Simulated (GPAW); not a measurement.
# Screening of a field by a 7-layer slab of Be(0001), part 3 of 3

Wanted: the out-of-plane polarisability of a 7-layer slab of Be(0001).

GPAW 26.7.0; GPAW, PAW setups; slab in vacuum, relaxation (the session's first sound run).

So far. Step 8 (In a field): The dipole is now 0.0346 e Å, against 4.7e-4 in the run without a field. Step 9 (Field on): The dipole is now 0.0689 e Å, against 4.7e-4 in the run without a field.

## Step 10: In a field

run.py reads:

```python
import json
import numpy as np
from ase import Atoms
from gpaw import GPAW, PW
from gpaw.external import ConstantElectricField

slab = Atoms(
    ['Be', 'Be', 'Be', 'Be', 'Be', 'Be', 'Be'],
    positions=[
        [0.00000, 0.00000, 7.00000],
        [2.29000, 1.32213, 8.79421],
        [0.00000, 0.00000, 10.58843],
        [2.29000, 1.32213, 12.37628],
        [0.00000, -0.00000, 14.16434],
        [2.29000, 1.32213, 15.96702],
        [-0.00000, -0.00000, 17.80027]],
    cell=[[2.29, 0.0, 0.0], [1.145, 1.9832, 0.0], [0.0, 0.0, 24.76529]],
    pbc=[True, True, False])

slab.calc = GPAW(mode=PW(400), xc='PBE', kpts={'size': (16, 16, 1), 'gamma': True},
                 occupations={'name': 'fermi-dirac', 'width': 0.1}, nbands='300%',
                 convergence={'density': 1e-05}, maxiter=200,
                 poissonsolver={'dipolelayer': 'xy'},
                 external=ConstantElectricField(0.3, [0, 0, 1]),
                 symmetry={'tolerance': 1e-3}, txt='slab.txt')
result = {}
energy = slab.get_potential_energy()
fermi = slab.calc.get_fermi_level()
v = slab.calc.get_electrostatic_potential().mean((0, 1)) - fermi
n = slab.calc.get_pseudo_density().mean((0, 1))
L = slab.cell[2, 2]
z = np.arange(len(v)) * L / len(v)
low, high = slab.positions[:, 2].min(), slab.positions[:, 2].max()
below, above = np.interp([low - 4.8, high + 4.8], z, v)
slopes = [np.interp(x, z, np.gradient(v, z)) for x in (low - 4.8, high + 4.8)]
eps = np.array([[slab.calc.get_eigenvalues(k, s) for k in range(len(slab.calc.get_ibz_k_points()))]
                for s in range(slab.calc.get_number_of_spins())]) - fermi
top, bottom = eps[eps < 0].max(), eps[eps > 0].min()
dipole = slab.get_dipole_moment()[2]
print(f'energy {energy:.4f} eV, Fermi level {fermi:.4f} eV, dipole {dipole:.5f} e A')
print(f'potential 4.8 A off the faces, from the Fermi level: lower {below:.4f} eV, upper {above:.4f} eV')
print(f'slope of the potential there: lower {slopes[0]:.5f}, upper {slopes[1]:.5f} eV/A')
print(f'nearest levels on the mesh: {top:.4f} and {bottom:.4f} eV')
print('magnetic moment', round(slab.get_magnetic_moment(), 3))
result.update(energy=energy, fermi=fermi, dipole=dipole, below=below, above=above, slopes=slopes, edges=[top, bottom],
              z=z.tolist(), v=v.tolist(), n=n.tolist(), positions=slab.positions.tolist(),
              forces=slab.get_forces(apply_constraint=False).tolist(), moments=slab.get_magnetic_moments().tolist())
json.dump(result, open('result.json', 'w'))
```

On the command line:

```
OMP_NUM_THREADS=1 OPENBLAS_NUM_THREADS=1 python run.py
```

Log:

```text
energy -24.8675 eV, Fermi level 0.9101 eV, dipole 0.10325 e A
potential 4.8 A off the faces, from the Fermi level: lower 7.3203 eV, upper 3.2043 eV
slope of the potential there: lower -0.00013, upper 0.00142 eV/A
nearest levels on the mesh: -0.0138 and 0.0079 eV
magnetic moment 0.0
```

Elapsed: 73 s, on 1 thread of Intel Xeon Platinum 8375C at 2.90GHz (Ice Lake), shared host; peak memory 0.31 GiB.

The electrostatic potential energy of an electron (without an applied field's), less the Fermi level, planar mean oscillates, so the rows of the table below give means over windows of 1.86 Å about each position, cut where the curve ends. Its maxima inside the range that stand out by 2 % of the span (Å: eV): 1.5: 7.32, 7.8: 0.0922, 9.7: -0.674, 11.5: -1.38, 13.3: -1.96, 15.1: -2.23, 16.9: -2.34. Its minima: 7.0: -11.9, 8.8: -12.8, 10.6: -13.5, 12.4: -14.2, 14.1: -14.6, 16.0: -15.0, 17.9: -14.9.

The electrostatic potential energy of an electron (without an applied field's), less the Fermi level, planar mean by z; means over each step:

z (Å), electrostatic potential energy of an electron (without an applied field's), less the Fermi level, planar mean (eV) and a bar from the least value:
```
     0.93        7.1 ##############################
     2.79        7.3 ##############################
     4.65        7.1 ##############################
     6.51       -2.6 ##########
     8.37       -5.4 ####
    10.23       -6.2 ###
    12.09       -6.8 ##
    13.95       -7.3 #
    15.81       -7.6 
    17.67       -7.6 
    19.53        2.2 ####################
    21.39        3.2 ######################
    23.25        3.2 ######################
```

The dipole is now 0.103 e Å, against 4.7e-4 in the run without a field.

## Step 11: The series

The members are put on one axis.

This step: induced dipole against applied field (GPAW 26.7.0).

Table of dipole along the normal by field:

```
field (V/Å)  dipole along the normal (e·Å)
     -0.200                        -0.0684
     -0.100                        -0.0341
     -0.050                        -0.0169
      0.000                         4.7e-4
      0.050                         0.0174
      0.100                         0.0346
      0.200                         0.0689
      0.300                          0.103
```

## Step 12: A changed run

One more run, with changed settings.

This step: GPAW, PAW setups; slab in vacuum (GPAW 26.7.0).

Edit run.py of step 10 so:

```diff
@@ -17,3 +17,3 @@
     cell=[[2.29, 0.0, 0.0], [1.145, 1.9832, 0.0], [0.0, 0.0, 24.76529]],
-    pbc=[True, True, False])
+    pbc=[True, True, True])
 
@@ -21,5 +21,4 @@
                  occupations={'name': 'fermi-dirac', 'width': 0.1}, nbands='300%',
-                 convergence={'density': 1e-05}, maxiter=200,
-                 poissonsolver={'dipolelayer': 'xy'},
-                 external=ConstantElectricField(0.3, [0, 0, 1]),
+                 convergence={'density': 1e-05}, maxiter=100,
+                 external=ConstantElectricField(0.1, [0, 0, 1]),
                  symmetry={'tolerance': 1e-3}, txt='slab.txt')
```

Log:

```text
energy -24.8558 eV, Fermi level 0.9108 eV, dipole 0.07724 e A
potential 4.8 A off the faces, from the Fermi level: lower 5.5342 eV, upper 4.9919 eV
slope of the potential there: lower 0.12380, upper 0.12454 eV/A
nearest levels on the mesh: -0.0138 and 0.0074 eV
magnetic moment 0.0
```

Elapsed: 54 s, on 1 thread; peak memory 0.31 GiB.

The run finished. A setting was moved off its sound value on purpose, so it serves as a test and not as the result.

The fault put into the input: a field without a dipole layer in a repeating cell (field = 0.1, dipole = false and pbc_z = true).

Side by side:

```
                     quantity  this run  sound run  difference
dipole along the normal (e·Å)  0.077243   4.664e-4      0.0768
```

One result that differs is the dipole along the normal, 0.0772 e·Å against 4.7e-4 e·Å.

## Step 13: Summary of results

| Quantity | Value |
| --- | --- |
| work function, upper and lower face | 5.255 and 5.265 eV |
| dipole along the normal | 4.7e-4 e Å, near the numerical noise |
| induced dipole per field | 0.343 e Å per V/Å |
| out-of-plane polarisability per area, α/(ε0 A) | 13.7 Å |

The field induces 0.343 e Å per V/Å, a polarisable thickness α/(ε0 A) of 13.7 Å beside 10.8 Å between the outermost nuclei. A perfect conductor would give the distance between its two image planes; a dielectric of thickness t gives t(1 - 1/ε). The measured value for polycrystalline Be, which weights the faces of low work function, is 4.98 eV (as compiled in "Anisotropic work function of elemental crystals", 2019, arxiv:1902.07811); the relaxed upper face lies 0.28 eV over it with PBE. Measured work functions scatter by a tenth of an eV or more between methods. The induced dipole is linear in the field over this range. The small printed dipole stands for a step of -19 meV from the lower to the upper face, and the probes find -9.9 meV; values this small are near the numerical noise of both. The in-plane lattice was kept as typed, which isn't the functional's own and leaves some strain; spin-orbit coupling and temperature are left out.

[Logs are printed without paths, hosts, clocks, repeated set-up lines and the standing remarks that a program may print on its own settings, such as how far it seeks lower states.]

[Hosts, paths, dates, database ids (printed as entryN), source tags and the programs' standing remarks are cut or masked in the printed files.]
